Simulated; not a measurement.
# Simulated XPS, UPS and emission spectra of Zr3Cd2, part 2 of 2

Aim: the valence spectrum of Zr3Cd2 from He I to hard X-rays, and which orbitals make each feature.

DFT, r2SCAN, plane-wave PAW, default files, scalar-relativistic (the session's first sound run).

So far. Step 2 (The base run): At this lattice the functional leaves a pressure of -3.6 GPa, which narrows the bands against the functional's own equilibrium. At the Fermi level the DOS is 10.29 states/eV a cell, and on the broadened curves Zr 4d holds 79 % of the total there.

## Step 5: With PBEsol

This step: DFT, PBEsol, plane-wave PAW, default files, scalar-relativistic.

The run is repeated with PBEsol on the same cell, to see how much the levels hang on the functional.

input.yaml

```yaml
crystal:
  lattice:
    - [5.3, 0.0, 0.0]
    - [0.0, 6.52, 0.0]
    - [0.0, 0.0, 7.86]
  atoms:
    - { symbol: Cd, position: [0.5, 0.0, 0.5] }
    - { symbol: Cd, position: [0.5, 0.5, 0.5] }
    - { symbol: Zr, position: [0.0, 0.0, 0.0] }
    - { symbol: Zr, position: [0.5, 0.0, 0.0] }
    - { symbol: Zr, position: [0.0, 0.0, 0.5] }
kpoints:
  mp_grid: { grid: [8, 6, 6] }
  band_path:
    path:
      - [0.0, 0.0, 0.0]
      - [0.5, 0.0, 0.0]
      - [0.5, 0.5, 0.0]
      - [0.0, 0.5, 0.0]
      - [0.0, 0.0, 0.0]
      - [0.0, 0.0, 0.5]
      - [0.5, 0.0, 0.5]
      - [0.5, 0.5, 0.5]
      - [0.0, 0.5, 0.5]
      - [0.0, 0.0, 0.5]
    npoints: 10
scf:
  occupations: { method: fermi_dirac, width: 0.05 }
  n_extra_bands: 14
hamiltonian:
  xc: pbesol
  pseudopotentials: { kind: paw }
output:
  forces: true
  stress: true
  dos:
    projected: true
    de: 0.05
    e_range: [-36, 12]
    nscf_kmesh: { grid: [12, 10, 8] }
  fatbands: true
```

Started as:

```sh
$ dft run input.yaml --threads 2 --pin off --max-ram 4096MiB --backend cpu --events-out ev --progress --plain --runs-dir out
```

Wall time 2.1 min (2 threads of Arm Neoverse V1, shared host); peak memory 1.5 GiB; 4.3 min of CPU time.

This step gave:

```yaml
free_energy: -28742.5032 eV
energy_at_zero_smearing: -28742.4492 eV
smearing_term_ts: 0.1080 eV
fermi_energy: 3.805 eV
pressure: -3.995 GPa
share_of_occupied_states_in_no_projected_shell: 0.0188 of the occupied states in the window
dos_at_the_fermi_level: 12.45 states/eV/cell
```

Electronic bands along the path, in eV, zero at the Fermi level; # counts the bands kept:

```csv
point,#15,#16,#17,#18,#19,#20,#21,#22
Γ,-1.30,-1.02,-0.32,-0.15,-0.10,-0.06,0.77,1.02
halfway,-0.92,-0.82,-0.59,-0.38,-0.21,0.06,0.07,0.82
X,-0.59,-0.41,-0.12,0.05,0.18,0.26,0.28,0.37
halfway,-0.57,-0.08,0.06,0.18,0.23,0.23,0.36,0.44
S,-0.54,-0.10,0.09,0.18,0.20,0.45,0.54,0.69
halfway,-0.95,-0.72,-0.20,-0.15,0.13,0.33,0.35,0.50
Y,-1.30,-0.91,-0.35,0.04,0.07,0.44,0.57,1.04
halfway,-1.30,-0.97,-0.34,-0.09,-0.03,0.30,0.66,1.05
Γ,-1.30,-1.02,-0.32,-0.15,-0.10,-0.06,0.77,1.02
halfway,-1.29,-1.23,-0.31,-0.22,-0.06,0.24,0.76,0.98
Z,-1.30,-1.29,-0.39,-0.13,0.00,0.46,0.76,0.87
halfway,-0.90,-0.79,-0.69,-0.08,-0.08,0.22,0.35,0.48
U,-0.59,-0.30,-0.30,-0.04,0.12,0.30,0.39,0.76
halfway,-0.50,-0.27,0.03,0.04,0.14,0.36,0.59,0.75
R,-0.36,-0.23,-0.09,0.04,0.33,0.48,0.66,0.70
halfway,-0.95,-0.73,0.03,0.04,0.17,0.28,0.48,0.49
T,-1.28,-1.17,-0.10,-0.01,0.16,0.30,0.45,0.56
halfway,-1.28,-1.28,-0.09,-0.04,0.13,0.31,0.57,0.65
Z,-1.30,-1.29,-0.39,-0.13,0.00,0.46,0.76,0.87
```

Of the projections kept (Cd s, Cd d, Zr s, Zr d, not projected), the largest for each band there; the rest of the weight can lie on other orbitals:

```csv
point,#15,#16,#17,#18,#19,#20,#21,#22
Γ,Zr d 1.00,Zr d 0.68,not projected 1.00,Zr d 0.84,Zr d 0.99,not projected 1.00,Zr d 0.97,Zr d 0.64
X,Zr d 0.76,Cd s 0.80,Zr d 0.89,Zr d 0.84,Zr s 0.66,Zr d 0.94,Zr d 1.00,Zr d 0.96
S,Zr d 0.81,Zr d 0.70,Zr d 0.86,Zr d 0.99,Zr d 0.93,Zr d 0.90,Zr s 0.74,Zr d 0.76
Y,Zr d 1.00,Zr d 0.70,Zr d 0.96,not projected 1.00,Zr d 0.88,Zr d 0.80,Zr d 0.94,Zr d 1.00
Γ,Zr d 1.00,Zr d 0.68,not projected 1.00,Zr d 0.84,Zr d 0.99,not projected 1.00,Zr d 0.97,Zr d 0.64
Z,Cd s 0.64,Zr d 0.99,Zr d 0.54,Zr d 0.95,Zr d 0.66,Zr d 0.93,Zr d 0.97,Zr d 0.95
```

The DOS has structure finer than the step of the table below, so its rows give means over 1 eV, whole bins alone (the curve runs from -29.7 to 1.93 eV). Peaks (eV: height): total -28.2: 24.6, -27.9: 41.5, -8.6: 25.2, -8.3: 50.8; Cd 4d -8.6: 24.9, -8.3: 50.7; Zr 4d -1.3: 8.86, -0.1: 12.6, 0.6: 9.35, 1.5: 8.61; Zr 5s -1.7: 1.63, -1.5: 1.61, -1.1: 1.32, -0.1: 1.34; Cd 5s -4.3: 1.32, -3.8: 1.27, -2.8: 1.61, -1.5: 0.780.

* holds the states left over by the projection beside any projected weight of its own, shared among the starred shells. DOS against E, zero at the Fermi level; means over each step; 7 of 8 lines; values in states/eV/cell:

```csv
E (eV),total,Cd 4d,Zr 4d,Zr 5s,Cd 5s,Zr 5p*,Cd 5p*
-29,0,0,0,0,0,0,0
-28,9.35,0.00754,0.0223,0.0163,0.0166,0,2.7e-4
-27,7.35,0,0.0537,0.0217,3.8e-4,0,9.8e-7
-26,1.30,0,0.0104,0.00602,0,0,0
-25,0,0,0,0,0,0,0
-24,0,0,0,0,0,0,0
-23,0,0,0,0,0,0,0
-22,0,0,0,0,0,0,0
-21,0,0,0,0,0,0,0
-20,0,0,0,0,0,0,0
-19,0,0,0,0,0,0,0
-18,0,0,0,0,0,0,0
-17,0,0,0,0,0,0,0
-16,0,0,0,0,0,0,0
-15,0,0,0,0,0,0,0
-14,0,0,0,0,0,0,0
-13,0,0,0,0,0,0,0
-12,0,0,0,0,0,0,0
-11,0,0,0,0,0,0,0
-10,0,0,0,0,0,0,0
-9,6.28,6.14,0.103,0.0154,0.00933,0.0103,0.00204
-8,13.7,13.7,0.0135,0.00468,0.0128,0.00246,0.00115
-7,0,0,0,0,0,0,0
-6,0,0,0,0,0,0,0
-5,0.201,0.00610,0.0130,0.0623,0.119,5.5e-4,2.8e-4
-4,1.62,0.0290,0.108,0.374,1.09,0.0125,0.00422
-3,0.955,0.00255,0.129,0.122,0.667,0.0211,0.0129
-2,2.50,0.0119,0.631,1.08,0.668,0.0721,0.0425
-1,6.12,0.0168,4.59,0.947,0.293,0.168,0.103
0,9.96,0.0312,7.74,0.850,0.234,0.669,0.433
1,9.76,0.0429,7.52,0.635,0.353,0.735,0.478
```

This run's widths, added to any smearing of the DOS itself: Gaussian 0.35 eV, Lorentzian 0.05 eV plus 0.03 an eV of depth. Table of intensity by binding energy, zero at the Fermi level; values in % of the maximum within 13 eV:

```csv
binding energy (eV),21.2 eV,100 eV,150 eV,1486.7 eV,8047.8 eV
-1,0.667,0.155,0.363,0.126,0.208
0,73.3,9.06,31.4,5.92,6.87
1,80.8,10.3,35.1,6.67,9.19
2,10.1,2.92,6.55,1.81,8.40
3,1.68,1.05,1.83,0.732,4.05
4,2.05,2.09,3.28,1.43,8.45
5,0.501,0.640,0.791,0.577,1.26
6,0.572,0.951,1.01,0.943,1.10
7,1.61,2.93,2.97,2.93,3.04
8,33.5,62.8,62.8,62.8,62.9
9,15.3,26.5,26.9,26.4,26.5
10,1.20,2.15,2.21,2.16,2.26
11,0.429,0.786,0.830,0.791,0.907
12,-,0.427,0.472,0.433,0.562
13,-,0.283,0.332,0.291,0.435
14,-,0.214,0.268,0.223,0.388
15,-,0.179,0.240,0.190,0.381
16,-,0.162,0.234,0.175,0.401
17,-,0.159,0.244,0.175,0.444
18,-,0.166,0.269,0.186,0.514
19,-,0.184,0.313,0.209,0.619
20,-,0.217,0.382,0.249,0.776
21,-,0.272,0.492,0.315,1.02
22,-,0.365,0.674,0.426,1.42
23,-,0.536,1.00,0.629,2.13
24,-,0.900,1.70,1.06,3.64
25,-,1.98,3.76,2.33,8.07
26,-,7.14,13.6,8.43,29.3
27,-,21.3,40.8,25.2,87.6
28,-,27.4,52.3,32.4,113
29,-,5.76,11.0,6.81,23.6
```

Maxima picked by a test of local sharpness, so broad peaks and shoulders can be missing; peaks within 0.45 eV of a curve's cut are left out. Valence peaks, by row:

```csv
photon energy (eV),binding energy (eV),height (% of the maximum within 13 eV),main shell,its share (%)
21.2,8.3,53.5,Cd 4d,98.5
21.2,2.3,10.44,Zr 4d,97.91
21.2,1.15,89.61,Zr 4d,99.65
21.2,0.15,100,Zr 4d,99.41
100,27.55,31.97,Zr 4p,99.63
100,8.25,100,Cd 4d,99.87
100,1.15,11.56,Zr 4d,85.89
100,0.15,12.39,Zr 4d,89.22
150,27.55,61.03,Zr 4p,99.5
150,8.3,100,Cd 4d,99.57
150,1.15,39.07,Zr 4d,94.34
150,0.15,42.87,Zr 4d,95.72
1487,27.55,37.8,Zr 4p,99.77
1487,8.25,100,Cd 4d,99.9
1487,1.15,7.443,Zr 4d,86.7
1487,0.15,8.087,Zr 4d,88.84
8048,27.55,131.4,Zr 4p,99.87
8048,8.25,100,Cd 4d,99.69
8048,4.2,8.979,Cd 5s,74.71
8048,2.5,9.19,Cd 5s,67.44
8048,1.3,11.16,Zr 5s,34.69
8048,0.2,9.705,Zr 4d,46.59
```

Spectra as before, but with a recipe of its own (widths, and in some runs the light), which changes peak heights and what is resolved: Gaussian 0.35 eV, Lorentzian 0.05 eV plus 0.03 times the binding energy, unpolarised light, analyser at 54.7°, Fermi edge at 300 K; some photon energies differ too.

Side by side:

```csv
quantity,this run,base run,difference
DOS at the Fermi level (states/eV/cell),12.448,10.290,2.16
```

## Step 6: Another try

In this try the input is made faulty on purpose, to show what that does.

This step: DFT, r2SCAN, plane-wave PAW, default files, scalar-relativistic; changed: kpoints.mp_grid.grid = [1, 1, 1], scf.max_iter = 100.

input.yaml

```yaml
crystal:
  lattice:
    - [5.3, 0.0, 0.0]
    - [0.0, 6.52, 0.0]
    - [0.0, 0.0, 7.86]
  atoms:
    - { symbol: Cd, position: [0.5, 0.0, 0.5] }
    - { symbol: Cd, position: [0.5, 0.5, 0.5] }
    - { symbol: Zr, position: [0.0, 0.0, 0.0] }
    - { symbol: Zr, position: [0.5, 0.0, 0.0] }
    - { symbol: Zr, position: [0.0, 0.0, 0.5] }
kpoints:
  mp_grid: { grid: [1, 1, 1] }
scf:
  occupations: { method: fermi_dirac, width: 0.05 }
  n_extra_bands: 14
  max_iter: 100
hamiltonian:
  xc: r2scan
  pseudopotentials: { kind: paw }
output:
  forces: true
  stress: true
  dos:
    projected: true
    de: 0.05
    e_range: [-36, 12]
    nscf_kmesh: { grid: [12, 10, 8] }
```

Run time: 1.8 min. Hardware: 2 threads; peak memory 2.1 GiB.

Residual by cycle:

cycle, log10 residual and a bar from the least value:
```
        1        0.7 ##########################
        2        2.0 ##############################
        4        0.0 #######################
        5       -0.6 ######################
        6       -0.6 #####################
        8       -1.3 ###################
        9       -2.0 #################
       11       -4.0 ###########
       12       -5.0 #######
       13       -5.9 #####
       15       -6.8 #
       16       -7.3
```

The run finished. A setting was moved off its sound value on purpose, so it serves as a test and not as the result.

The fault put into the input: one k-point for a small cell (kpoints.mp_grid.grid = [1, 1, 1]).

The two runs compared:

```csv
quantity,this run,sound run,difference
free energy (eV),-29113.20,-29110.45,-2.75
energy at zero smearing (eV),-29113.15,-29110.41,-2.75
smearing term TS (eV),0.095996,0.090383,0.00561
Fermi energy (eV),3.7482,3.9530,-0.205
pressure (GPa),-6.4771,-3.5961,-2.88
share of occupied states in no projected shell (of the occupied states in the window),0.0197,0.0219,-0.00220
```

One result that differs is the pressure, -6.48 GPa against -3.60 GPa.

## Step 7: Other settings

This step: DFT, r2SCAN, plane-wave PAW, default files, scalar-relativistic; changed: scf.algorithm = "direct_min".

Other settings are tried.

input.yaml: that of step 6 with these lines changed.

```diff
@@ -12,3 +12,3 @@
 kpoints:
-  mp_grid: { grid: [1, 1, 1] }
+  mp_grid: { grid: [8, 6, 6] }
 scf:
@@ -16,3 +16,3 @@
   n_extra_bands: 14
-  max_iter: 100
+  algorithm: direct_min
 hamiltonian:
```

Wall time 8.7 min (2 threads); peak memory 3.1 GiB; 17 min of CPU time.

Residual by cycle:

cycle, log10 residual and a bar from the least value:
```
        1        0.2 ##############################
        2       -0.6 ###########################
        3       -2.1 #####################
        4       -4.3 #############
        5       -5.6 ########
        6       -6.6 ####
        7       -7.8
```

The setting was moved on purpose (scf.algorithm = "direct_min"), yet the run converged, and its energy lies within 1 meV an atom of the base run's, at the same geometry.

Side by side:

```csv
quantity,this run,sound run,difference
free energy (eV),-29110.45,-29110.45,-1.5e-8
energy at zero smearing (eV),-29110.41,-29110.41,-9.2e-7
smearing term TS (eV),0.090381,0.090383,-1.8e-6
Fermi energy (eV),3.9530,3.9530,-1.6e-6
gap by band count (eV),-0.25700,-0.25701,1.3e-5
pressure (GPa),-3.5961,-3.5961,-4.6e-5
DOS at the Fermi level (states/eV/cell),10.290,10.290,1.0e-4
```

## Step 8: Results

| Property | Result |
| --- | --- |
| least gap on the mesh and the path | under 0.05 eV or none |
| strongest listed peak within 13 eV of the zero, at 1486.7 eV | 8.8 eV binding, mostly Cd 4d |
| strongest listed peak within 13 eV of the zero, at 21.2 eV | 0.1 eV binding, mostly Zr 4d |
| Cd 4d centre of the filled part | -8.88 eV (10.0 states an atom) |
| Zr 4d centre of the filled part | -1.31 eV (3.0 states an atom) |
| r²SCAN (3.5 min on 2 threads) | no clear gap, highest Al Kα peak within 13 eV at 8.8 eV (Cd 4d) |
| RPBE (2.2 min on 2 threads) | no clear gap, highest Al Kα peak within 13 eV at 8.4 eV (Cd 4d) |
| PBEsol (2.1 min on 2 threads) | no clear gap, highest Al Kα peak within 13 eV at 8.2 eV (Cd 4d) |

**Reading.** Zr3Cd2 is without a gap at the base level, and its valence spectrum changes with photon energy as the shells' cross sections do. At 21.2 eV the valence spectrum has its highest listed peaks within 10.8 eV at 0.1 eV (Zr 4d), 1.2 eV (Zr 4d) and 8.8 eV (Cd 4d). At 1486.7 eV the valence spectrum has its highest listed peak within 13 eV at 8.8 eV (Cd 4d). The shell named is the one with most of the intensity, cross sections included, not always the one with most states there. At 21.2 eV the area is led by Zr 4d (73 %), at 9251.7 eV by Zr 4p (68 %), a shell that the model's window at 21.2 eV leaves out. These are Kohn–Sham levels; self-energy shifts and satellites are missing. Semilocal functionals underbind filled localised shells, so the Cd 4d peak should lie deeper in a measurement, and spin–orbit coupling splits d and f lines of heavy atoms. Each run has its own recipe for the spectra (widths, photon energies, in some runs the light), so peak heights and places can differ between runs for that reason too. Spin–orbit coupling is left out, which matters for the heavy atoms here.

[Logs are printed without paths, hosts, clocks, repeated set-up lines and the standing remarks that a program may print on its own settings, such as how far it seeks lower states.]

[Hosts, paths, dates, database ids (printed as entryN), source tags and the programs' standing remarks are cut or masked in the printed files.]

[Maps of the electrostatic potential energy from the program leave out the sawtooth potential of an applied field or a dipole correction, so their vacuum need not be flat; work functions include it.]

[Peak lists hold at most the 14 tallest peaks of each spectrum; further lines can be left out.]
